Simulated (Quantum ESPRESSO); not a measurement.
# Monolayer H-MoTe2: surface electronic structure, part 4 of 5

Wanted: the bands by layer, the work function or ionisation potential, and valence spectra of monolayer H-MoTe2. Spin–orbit coupling is left out of the bands unless a step names it.

What experiments report for this system:
- Band energy, valence band maximum at K minus valence band top at Gamma: 0.615 eV (ARPES (He I, 21.2 eV); pristine exfoliated monolayer, measured at 30-40 K). “Direct Measurement of the Electronic Structure and band gap nature of atomic-layer-thick 2H-MoTe2”, 2020, arxiv:2001.05894.

Quantum ESPRESSO 7.5; DFT, PBEsol, plane waves, ultrasoft GBRV pseudopotentials, scalar-relativistic.

So far, gap on the k-mesh (eV): step 3 (relaxation) 1.13; step 4 (self-consistent run) 1.13.

## (6) Bands by layer

The bands are solved at chosen points on the fixed potential, and their plane-wave coefficients give each state's share by layer.

File bands.in:

```
&control
  calculation = 'bands'
  prefix = 'pes'
  outdir = './tmp'
  pseudo_dir = './pp'
  verbosity = 'high'
/
&system
  ibrav = 0
  nat = 3
  ntyp = 2
  ecutwfc = 40.0
  ecutrho = 200.0
  occupations = 'smearing'
  nbnd = 21
  smearing = 'fd'
  degauss = 0.00147
/
&electrons
  conv_thr = 1.8e-08
  mixing_beta = 0.3
  electron_maxstep = 120
  mixing_mode = 'local-TF'
  diago_full_acc = .true.
/
ATOMIC_SPECIES
Te 127.6000 te_pbesol_v1.uspp.F.UPF
Mo 95.9500 mo_pbesol_v1.uspp.F.UPF
CELL_PARAMETERS angstrom
 3.518199740 0.000000000 0.000000000
 -1.759099870 3.046848930 0.000000000
 0.000000000 0.000000000 18.605186640
ATOMIC_POSITIONS crystal
Te 0.666666670 0.333333330 0.596526050
Mo 0.333333330 0.666666670 0.500000000
Te 0.666666670 0.333333330 0.403473950
K_POINTS crystal
48
 0.33333333 0.33333333 0.00000000 1
 0.31666667 0.31666667 0.00000000 1
 0.30000000 0.30000000 0.00000000 1
 0.28333333 0.28333333 0.00000000 1
 0.26666667 0.26666667 0.00000000 1
 0.25000000 0.25000000 0.00000000 1
 ! [... 40 more points ...]
 0.36666667 0.26666667 0.00000000 1
 0.35000000 0.30000000 0.00000000 1
```

The run is started by

```console
$ OMP_NUM_THREADS=1 mpirun -n 4 pw.x -nk 4 -in bands.in > bands.out
```

Log:

```text
[banner, memory and clock lines left out]
Program PWSCF v.7.5 starts

          URL

     Atomic positions and unit cell read from directory:
     ./tmp/pes.save/

     Message from routine setup:
     using ibrav=0 with symmetry is DISCOURAGED, use correct ibrav instead

     G-vector sticks info

     bravais-lattice index     =            0
     lattice parameter (alat)  =       6.6484  a.u.
     unit-cell volume          =    1345.8667 (a.u.)^3
     number of atoms/cell      =            3
     number of atomic types    =            2
     number of electrons       =        26.00
     number of Kohn-Sham states=           21
     kinetic-energy cutoff     =      40.0000  Ry
     charge density cutoff     =     200.0000  Ry
     Exchange-correlation= SLA  PW   PSX  PSC
                           (   1   4  10   8   0   0   0)

     celldm(1)=   6.648434  celldm(2)=   0.000000  celldm(3)=   0.000000
     celldm(4)=   0.000000  celldm(5)=   0.000000  celldm(6)=   0.000000

     crystal axes: (cart. coord. in units of alat)
               a(1) = (   1.000000   0.000000   0.000000 )
               a(2) = (  -0.500000   0.866025   0.000000 )
               a(3) = (   0.000000   0.000000   5.288269 )

     reciprocal axes: (cart. coord. in units 2 pi/alat)
               b(1) = (  1.000000  0.577351 -0.000000 )
               b(2) = (  0.000000  1.154701  0.000000 )
               b(3) = (  0.000000 -0.000000  0.189098 )

     PseudoPot. # 1 for Te read from file:
     ./pp/te_pbesol_v1.uspp.F.UPF
     Pseudo is Ultrasoft + core correction, Zval =  6.0
     Generated by new atomic code, or converted to UPF format
     Using radial grid of  891 points,  5 beta functions with:
                l(1) =   0
                l(2) =   0
                l(3) =   1
                l(4) =   1
                l(5) =   2
     Q(r) pseudized with  6 coefficients,  rinner =    1.800   1.800   1.800
                                                       1.800   1.800

     PseudoPot. # 2 for Mo read from file:
     ./pp/mo_pbesol_v1.uspp.F.UPF
     Pseudo is Ultrasoft + core correction, Zval = 14.0
     Generated by new atomic code, or converted to UPF format
     Using radial grid of  889 points,  6 beta functions with:
                l(1) =   0
                l(2) =   0
                l(3) =   1
                l(4) =   1
                l(5) =   2
                l(6) =   2
     Q(r) pseudized with  6 coefficients,  rinner =    1.000   1.000   1.000
                                                       1.000   1.000

     atomic species   valence    mass     pseudopotential
     Te                6.00   127.60000     Te( 1.00)
     Mo               14.00    95.95000     Mo( 1.00)

     12 Sym. Ops. (no inversion) found

                                    s                        frac. trans.

      isym =  1     identity

 cryst.   s( 1) = (     1          0          0      )
                  (     0          1          0      )
                  (     0          0          1      )

 cart.    s( 1) = (  1.0000000 -0.0000000  0.0000000 )
                  (  0.0000000  1.0000000  0.0000000 )
                  (  0.0000000  0.0000000  1.0000000 )

      isym =  2     180 deg rotation - cart. axis [0,1,0]

 cryst.   s( 2) = (    -1          0          0      )
                  (     1          1          0      )
                  (     0          0         -1      )

 cart.    s( 2) = ( -1.0000000  0.0000000  0.0000000 )
                  (  0.0000000  1.0000000  0.0000000 )
                  (  0.0000000  0.0000000 -1.0000000 )

      isym =  3     120 deg rotation - cryst. axis [0,0,1]

 cryst.   s( 3) = (     0          1          0      )
                  (    -1         -1          0      )
                  (     0          0          1      )

 cart.    s( 3) = ( -0.5000000 -0.8660258  0.0000000 )
                  (  0.8660250 -0.5000000  0.0000000 )
                  (  0.0000000  0.0000000  1.0000000 )

      isym =  4     120 deg rotation - cryst. axis [0,0,-1]

 cryst.   s( 4) = (    -1         -1          0      )
                  (     1          0          0      )
                  (     0          0          1      )

 cart.    s( 4) = ( -0.5000000  0.8660258  0.0000000 )
                  ( -0.8660250 -0.5000000  0.0000000 )
                  (  0.0000000  0.0000000  1.0000000 )

      isym =  5     180 deg rotation - cryst. axis [1,-1,0]

 cryst.   s( 5) = (     0         -1          0      )
[...]
cart.    s( 5) = (  0.5000000 -0.8660258  0.0000000 )
[...]
isym =  6     180 deg rotation - cryst. axis [2,1,0]

 cryst.   s( 6) = (     1          1          0      )
[...]
cart.    s( 6) = (  0.5000000  0.8660258  0.0000000 )
[...]
isym =  7     inv. 180 deg rotation - cart. axis [0,0,1]

 cryst.   s( 7) = (     1          0          0      )
[...]
cart.    s( 7) = (  1.0000000 -0.0000000  0.0000000 )
[...]
isym =  8     inv. 180 deg rotation - cart. axis [1,0,0]

 cryst.   s( 8) = (    -1          0          0      )
[...]
cart.    s( 8) = ( -1.0000000  0.0000000  0.0000000 )
[...]
isym =  9     inv.  60 deg rotation - cryst. axis [0,0,1]

 cryst.   s( 9) = (    -1         -1          0      )
[...]
cart.    s( 9) = ( -0.5000000  0.8660258  0.0000000 )
[...]
isym = 10     inv.  60 deg rotation - cryst. axis [0,0,-1]

 cryst.   s(10) = (     0          1          0      )
[...]
cart.    s(10) = ( -0.5000000 -0.8660258  0.0000000 )
[...]
isym = 11     inv. 180 deg rotation - cryst. axis [0,1,0]

 cryst.   s(11) = (     1          1          0      )
                  (     0         -1          0      )
                  (     0          0          1      )

 cart.    s(11) = (  0.5000000  0.8660258  0.0000000 )
                  (  0.8660250 -0.5000000  0.0000000 )
                  (  0.0000000  0.0000000  1.0000000 )

      isym = 12     inv. 180 deg rotation - cryst. axis [1,1,0]

 cryst.   s(12) = (     0         -1          0      )
                  (    -1          0          0      )
                  (     0          0          1      )

 cart.    s(12) = (  0.5000000 -0.8660258  0.0000000 )
                  ( -0.8660250 -0.5000000  0.0000000 )
                  (  0.0000000  0.0000000  1.0000000 )

   Cartesian axes

     site n.     atom                  positions (alat units)
         1        Te     tau(   1) = (   0.5000000   0.2886750   3.1545902  )
[...]
k(   10) = (   0.1833333   0.3175428   0.0000000), wk =   0.0416667
        k(   11) = (   0.1666667   0.2886753   0.0000000), wk =   0.0416667
        k(   12) = (   0.1500000   0.2598077   0.0000000), wk =   0.0416667
        k(   13) = (   0.1333333   0.2309402   0.0000000), wk =   0.0416667
        k(   14) = (   0.1166667   0.2020727   0.0000000), wk =   0.0416667
        k(   15) = (   0.1000000   0.1732052   0.0000000), wk =   0.0416667
        k(   16) = (   0.0833333   0.1443376   0.0000000), wk =   0.0416667
[...]
cryst. coord.
[...]
k(   41) = (   0.4666667   0.0666667   0.0000000), wk =   0.0416667
        k(   42) = (   0.4500000   0.1000000   0.0000000), wk =   0.0416667
        k(   43) = (   0.4333333   0.1333333   0.0000000), wk =   0.0416667
        k(   44) = (   0.4166667   0.1666667   0.0000000), wk =   0.0416667
        k(   45) = (   0.4000000   0.2000000   0.0000000), wk =   0.0416667
        k(   46) = (   0.3833333   0.2333333   0.0000000), wk =   0.0416667
        k(   47) = (   0.3666667   0.2666667   0.0000000), wk =   0.0416667
        k(   48) = (   0.3500000   0.3000000   0.0000000), wk =   0.0416667

     Dense  grid:    64137 G-vectors     FFT dimensions: (  30,  30, 160)

     Smooth grid:    46179 G-vectors     FFT dimensions: (  27,  27, 144)

     Dynamical RAM for                 wfc:       1.84 MB

     Dynamical RAM for     wfc (w. buffer):       1.84 MB

     Dynamical RAM for           str. fact:       1.96 MB

     Dynamical RAM for           local pot:       0.00 MB

     Dynamical RAM for          nlocal pot:       3.86 MB

     Dynamical RAM for                qrad:       2.27 MB

     Dynamical RAM for          rho,v,vnew:       6.23 MB

     Dynamical RAM for           G-vectors:       4.02 MB

     Dynamical RAM for          h,s,v(r/c):       0.08 MB

     Dynamical RAM for          <psi|beta>:       0.01 MB

     Dynamical RAM for                 psi:       3.68 MB

     Dynamical RAM for                hpsi:       3.68 MB

     Dynamical RAM for                spsi:       3.68 MB

     Dynamical RAM for      wfcinit/wfcrot:       3.70 MB

     Dynamical RAM for           addusdens:      46.73 MB

     The potential is recalculated from file :
     ./tmp/pes.save/charge-density

     negative rho (up, down):  2.254E-03 0.000E+00
     Starting wfcs are   21 randomized atomic wfcs

     Band Structure Calculation
     Davidson diagonalization with overlap

     Computing kpt #:     1  of    12 on this pool

     Computing kpt #:     2  of    12 on this pool

     Computing kpt #:     3  of    12 on this pool

     Computing kpt #:     4  of    12 on this pool

     Computing kpt #:     5  of    12 on this pool

     Computing kpt #:     6  of    12 on this pool

     Computing kpt #:     7  of    12 on this pool

     Computing kpt #:     8  of    12 on this pool

     Computing kpt #:     9  of    12 on this pool

     Computing kpt #:    10  of    12 on this pool

     Computing kpt #:    11  of    12 on this pool

     Computing kpt #:    12  of    12 on this pool

     ethr =  6.92E-11,  avg # of iterations = 54.9

     End of band structure calculation

          k = 0.3333 0.5774 0.0000 (  5775 PWs)   bands (ev):

   -60.0005 -34.1709 -34.1678 -34.1504  -9.7967  -9.5737  -4.0383  -3.8833
    -3.3205  -2.4306  -2.3667  -1.1495   0.6083   1.7396   2.4322   3.2052
     4.7881   5.6735   5.7179   7.9558   9.0512

          k = 0.3167 0.5485 0.0000 (  5753 PWs)   bands (ev):

   -60.0005 -34.1710 -34.1696 -34.1479  -9.8100  -9.5830  -4.0276  -3.9501
    -3.2219  -2.4251  -2.3655  -1.1371   0.5869   1.7649   2.4478   3.1617
     4.7654   5.5547   5.9130   7.9211   8.9240

          k = 0.3000 0.5196 0.0000 (  5739 PWs)   bands (ev):

   -60.0007 -34.1728 -34.1714 -34.1425  -9.8531  -9.6127  -4.0568  -3.9888
    -3.0154  -2.4129  -2.3659  -1.0969   0.5272   1.8341   2.4877   3.0338
     4.7006   5.5420   6.1562   7.8400   8.6107

          k = 0.2833 0.4907 0.0000 (  5755 PWs)   bands (ev):

   -60.0009 -34.1751 -34.1721 -34.1361  -9.9288  -9.6640  -4.1285  -3.9143
    -2.7810  -2.3975  -2.3664  -1.0277   0.4452   1.9267   2.5415   2.8459
     4.6032   5.6360   6.4292   7.7426   8.2423

          k = 0.2667 0.4619 0.0000 (  5753 PWs)   bands (ev):

   -60.0013 -34.1760 -34.1731 -34.1295 -10.0368  -9.7365  -4.1454  -3.8000
    -2.5880  -2.3786  -2.3250  -0.9328   0.3598   2.0158   2.5983   2.6364
     4.4878   5.8096   6.7260   7.6352   7.8815

          k = 0.2500 0.4330 0.0000 (  5759 PWs)   bands (ev):

   -60.0017 -34.1751 -34.1744 -34.1228 -10.1741  -9.8281  -4.1063  -3.6449
    -2.5537  -2.3533  -2.1381  -0.8185   0.2852   2.0672   2.4530   2.6469
     4.3713   6.0400   7.0035   7.5038   7.5845

          k = 0.2333 0.4041 0.0000 (  5751 PWs)   bands (ev):

   -60.0023 -34.1761 -34.1723 -34.1162 -10.3351  -9.9354  -4.0177  -3.4516
    -2.6088  -2.3174  -1.8824  -0.6928   0.2272   2.0309   2.3612   2.6769
     4.2704   6.3037   7.0247   7.3315   7.5596

          k = 0.2167 0.3753 0.0000 (  5757 PWs)   bands (ev):

   -60.0030 -34.1780 -34.1676 -34.1098 -10.5130 -10.0543  -3.8922  -3.2254
    -2.6927  -2.2661  -1.6195  -0.5636   0.1821   1.9330   2.3565   2.6814
     4.1972   6.5059   6.8823   7.1172   7.5606

          k = 0.2000 0.3464 0.0000 (  5769 PWs)   bands (ev):

[...]
4.1553   6.3699   6.8763   7.0706   7.3532

          k = 0.1833 0.3175 0.0000 (  5761 PWs)   bands (ev):

[...]
4.1390   6.1199   6.6263   7.0796   7.4366

          k = 0.1667 0.2887 0.0000 (  5739 PWs)   bands (ev):

[...]
4.1360   5.8722   6.3798   6.8529   7.7766

          k = 0.1500 0.2598 0.0000 (  5735 PWs)   bands (ev):

[...]
4.1329   5.6414   6.1446   6.6383   8.0870

          k = 0.1333 0.2309 0.0000 (  5733 PWs)   bands (ev):

[...]
4.1193   5.4312   5.9255   6.4424   8.0416

          k = 0.1167 0.2021 0.0000 (  5751 PWs)   bands (ev):

[...]
4.0894   5.2433   5.7263   6.2666   7.8790

          k = 0.1000 0.1732 0.0000 (  5757 PWs)   bands (ev):

[...]
4.0430   5.0785   5.5497   6.1108   7.7266

          k = 0.0833 0.1443 0.0000 (  5773 PWs)   bands (ev):

[...]
3.9839   4.9369   5.3980   5.9746   7.5912

[...]
k = 0.4667 0.3464 0.0000 (  5750 PWs)   bands (ev):

[...]
4.0192   4.5952   7.0116   7.4150   7.4171

          k = 0.4500 0.3753 0.0000 (  5746 PWs)   bands (ev):

[...]
4.0879   4.6898   7.3282   7.6697   7.7019

          k = 0.4333 0.4041 0.0000 (  5728 PWs)   bands (ev):

[...]
4.2066   4.7983   7.4315   7.9281   8.1399

          k = 0.4167 0.4330 0.0000 (  5752 PWs)   bands (ev):

[...]
4.3406   4.9159   7.5182   7.6889   8.1654

          k = 0.4000 0.4619 0.0000 (  5740 PWs)   bands (ev):

   -60.0010 -34.1843 -34.1722 -34.1261  -9.9274  -9.6711  -4.4543  -4.0025
    -2.7370  -2.2530  -1.9160  -1.0596   0.4467   1.9724   2.7934   2.8053
     4.4762   5.0425   7.2042   7.6148   8.3732

          k = 0.3833 0.4907 0.0000 (  5752 PWs)   bands (ev):

   -60.0008 -34.1795 -34.1717 -34.1339  -9.8796  -9.6349  -4.2941  -4.0060
    -2.8155  -2.3364  -2.1899  -1.0863   0.4930   1.8969   2.6255   2.9439
     4.6002   5.1807   6.7365   7.7216   8.5773

          k = 0.3667 0.5196 0.0000 (  5752 PWs)   bands (ev):

   -60.0006 -34.1744 -34.1713 -34.1415  -9.8379  -9.6037  -4.1226  -4.0174
    -3.0006  -2.3928  -2.3228  -1.1155   0.5449   1.8218   2.5129   3.0715
     4.7002   5.3334   6.3127   7.8302   8.7794

          k = 0.3500 0.5485 0.0000 (  5752 PWs)   bands (ev):

   -60.0005 -34.1710 -34.1699 -34.1477  -9.8080  -9.5819  -4.0313  -3.9619
    -3.2157  -2.4225  -2.3609  -1.1395   0.5895   1.7629   2.4510   3.1673
     4.7654   5.5032   5.9571   7.9195   8.9605

     XML data file, pseudopotentials, collected wavefunctions

                                        0.00s GPU  (     606 calls)
```

It took 68 s on 4 MPI ranks of Intel Xeon at 2.50GHz (Skylake/Cascade Lake), shared host; 4.3 min of CPU time.

A(k,E), total over k along the path and E. Zero: valence-band maximum.

Ten even steps from '_' (0.03 eV⁻¹) to '@' (4.03 eV⁻¹), each cell a mean:
```
::::::::..........::--==++==--::......::::--==++==------::::
______..::::::::----++%%@@%%**==--::::::::::====++--::______
....__________....==##**==**##++--....::--::......--........
::----::::::::--++**--..__..--++++++==--............====--::
----++**++++****++::__________..==----==============--------
--------------::..______________..::::----------------------
....____......__________________________________________....
::....______________________________________________......::
::::::::::::::::::::::::::::::::..........::----------::::::
______..::==++**++++**######******++++++====----::..________
......::--::--====++++======++******++++==--::::----........
--::::....--::::====**%%%%%%##==::----------------====------
......::--::----==++--::....--++==......::--------::--::....
++++****==--==++--..__________..--==::..__........::--++++++
--========++==::__________________::++==--------------====--
--::..::--::::..__________________..::==--::............::--
++====------::::::..____________::::::--::--::::::::::::--++
::----::..______..::::::::::::::..______::::::::::::--==--::
______________________......______________..::::----::..____
______________________________________________..____________
____________________________________________________________
____________________________________________________________
```
Columns: k along the path (Å⁻¹) from 0 to 2.82; rows upwards: E (eV) from -7.20 to 4.11.

A(k,E), top over k along the path and E. Zero: valence-band maximum.

Ten even steps from '0' (0.01 eV⁻¹) to '9' (1.39 eV⁻¹), each cell a mean:
```
111111111123432111122244322211
000112222358985432211233421000
000000001466467421112111121000
111111124531012544321000002211
222223344200000133222111111122
001122221000000001221110000000
000000000000000000000000000000
000000000000000000000000000000
001111111111111110001222211100
000012344333333343322222100000
001222222222222234432211221100
222112112233443211222222233222
111121222321011321011122222211
445532332000000023100000113554
344334310000000001332222222333
321232100000000000133110000123
433322111000000011122322222234
222210000111111110002222222332
000000000000000000000122222100
000000000000000000000000000000
000000000000000000000000000000
000000000000000000000000000000
```
Columns: k along the path (Å⁻¹) from 0 to 2.82; rows upwards: E (eV) from -7.20 to 4.11.

(Continued in part 5 of 5.)

[Logs are printed without paths, hosts, clocks, repeated set-up lines and the standing remarks that a program may print on its own settings, such as how far it seeks lower states.]

[Hosts, paths, dates, database ids (printed as entryN), source tags and the programs' standing remarks are cut or masked in the printed files.]

[Maps of the electrostatic potential energy from the unnamed code leave out the sawtooth potential of an applied field or a dipole correction, so their vacuum need not be flat; work functions include it.]
